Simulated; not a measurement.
**How InP absorbs and reflects light**

What colour and refractive index does InP have at this level of theory? The cell comes from an older database entry, whose edges can differ from later determinations, mostly by under a per cent.

Method: DFT, PBE, plane-wave PAW, default files, scalar-relativistic, independent-particle optical response without local fields.

The database entry behind the starting cell differs from later determinations by our own check (0.1 to 0.3 % short, probably kX units), so it need not match the best structure at ambient conditions.

### 1. The starting structure

The structure is cubic, space group F-43m (No. 216). Conventional cell: a = 5.861 Å, b = 5.861 Å, c = 5.861 Å, α = 90.00°, β = 90.00°, γ = 90.00°. Nearest to In lie 4 P at 2.54 Å. Nearest to P lie 4 In at 2.54 Å. Farther neighbours are not listed.

### 2. Ground state and bands

The self-consistent density comes first; it also tells whether there is a gap, which decides the occupations and the need for a Drude term.

This step: DFT, PBE, plane-wave PAW, default files, scalar-relativistic, ground state.

input.yaml

```yaml
crystal:
  lattice:
    - [0.0, 2.9305, 2.9305]
    - [2.9305, 0.0, 2.9305]
    - [2.9305, 2.9305, 0.0]
  atoms:
    - { symbol: In, position: [0.0, 0.0, 0.0] }
    - { symbol: P, position: [0.75, 0.75, 0.75] }
kpoints:
  mp_grid: { grid: [7, 7, 7] }
  band_path:
    path:
      - [[0.0, 0.0, 0.0], [0.5, 0.0, 0.5], [0.5, 0.25, 0.75], [0.375, 0.375, 0.75], [0.0, 0.0, 0.0], [0.5, 0.5, 0.5], [0.625, 0.25, 0.625], [0.5, 0.25, 0.75], [0.5, 0.5, 0.5], [0.375, 0.375, 0.75]]
      - [[0.625, 0.25, 0.625], [0.5, 0.0, 0.5]]
    npoints: 6
scf:
  occupations: { method: fermi_dirac, width: 0.05 }
  n_extra_bands: 6
hamiltonian:
  xc: pbe
  pseudopotentials: { kind: paw }
output:
  forces: true
  stress: true
  populations: true
  write_bands: true
  write_density: true
  write_potential: true
  elf: true
  volumetric_format: npy
```

The run is started by

```bash
dft run input.yaml --threads 4 --pin off --max-ram 8192MiB --backend cpu --events-out ev --progress --plain --runs-dir out
```

The runs that follow: spectrum; static response with local fields. Settings of the main run: response mesh 10×10×10, line width 0.15 eV, cutoff 420 eV, fixed occupations.

Before running: what should come out for the main peak of Im epsilon, first axis?

At this level (PBE, independent particles) InP has ε∞ = 11.4 (10.9 with local fields) and n = 3.56 at 1550 nm; absorption sets in near 0.8 eV, and Im ε peaks at 4.3 eV. The gap on the path is direct, 0.71 eV. The absorption coefficient passes 10⁴ cm⁻¹ at 0.83 eV, in the infrared, so it absorbs across the visible.

```
gap on the path                                                                                                                                     : 0.715 eV
least direct gap on the path                                                                                                                        : 0.715 eV
electronic dielectric constant ε∞, mean over x, y and z (by symmetry where fewer were run) (independent particles)                                  : 11.4
absorption onset, first axis (α over 10⁴ cm⁻¹, or the direct gap if that lies higher)                                                               : 0.829 eV
main peak of Im epsilon, first axis                                                                                                                 : 4.29 eV
centre of weight of the strongest loss peak in the window, first axis                                                                               : 14.1 eV
photocurrent from vertical transitions in a film 500 nm thick on a perfect mirror (two passes), AM1.5G, no front reflection, all carriers collected : 54.0 mA/cm²
electronic dielectric constant ε∞, mean over x, y and z (by symmetry where fewer were run) (static response with local fields)                      : 10.9
```

The strongest loss structure up to 22 eV has its centre of weight at 14.1 eV; a free-electron gas of the 12.8 electrons in the f-sum would put its plasmon at 18.7 eV. Distinct maxima of Im ε, read by a parabola through the highest points, lie at 2.62 eV (12), 4.29 eV (29) and 5.63 eV (12). The f-sum over the summed bands holds 12.8 of the cell's 18 electrons outside the frozen cores, 10 of which lie in bands more than 12 eV below the Fermi level, whose transitions come at higher energies. Up to 22 eV the strength has a mean oscillator energy of 4.7 eV, close to the main peak. In reflection the computed colour is grey: x = 0.302, y = 0.328, luminous reflectivity 38 %. With local fields and the functional's kernel the static response is 10.9 against 11.4 for independent particles (-4 %). In the base spectrum excitons and phonon-assisted transitions are missing, and so are local fields; PBE gaps are as a rule too small, which pulls the onset down and ε∞ up. In the base run ε includes the program's bounded estimate of what the bands above those summed add. Spin-orbit coupling is left out although heavy atoms are present.

Measured cost of the runs behind these results (PBE, InP, 2 atoms, k-mesh 7×7×7, cutoff 420 eV), all on 4 threads of Intel Xeon Platinum 8259CL at 2.50GHz (Skylake/Cascade Lake), shared host:

| run | dense mesh | wall time |
| --- | --- | --- |
| SCF and bands | – | 1.2 s |
| SCF and optical response | 10×10×10 | 7.3 s |
| dielectric response | – | 12 s |

[Logs are printed without paths, hosts, clocks, repeated set-up lines and the standing remarks that a program may print on its own settings, such as how far it seeks lower states.]

[Hosts, paths, dates, database ids (printed as entryN), source tags and the programs' standing remarks are cut or masked in the printed files.]
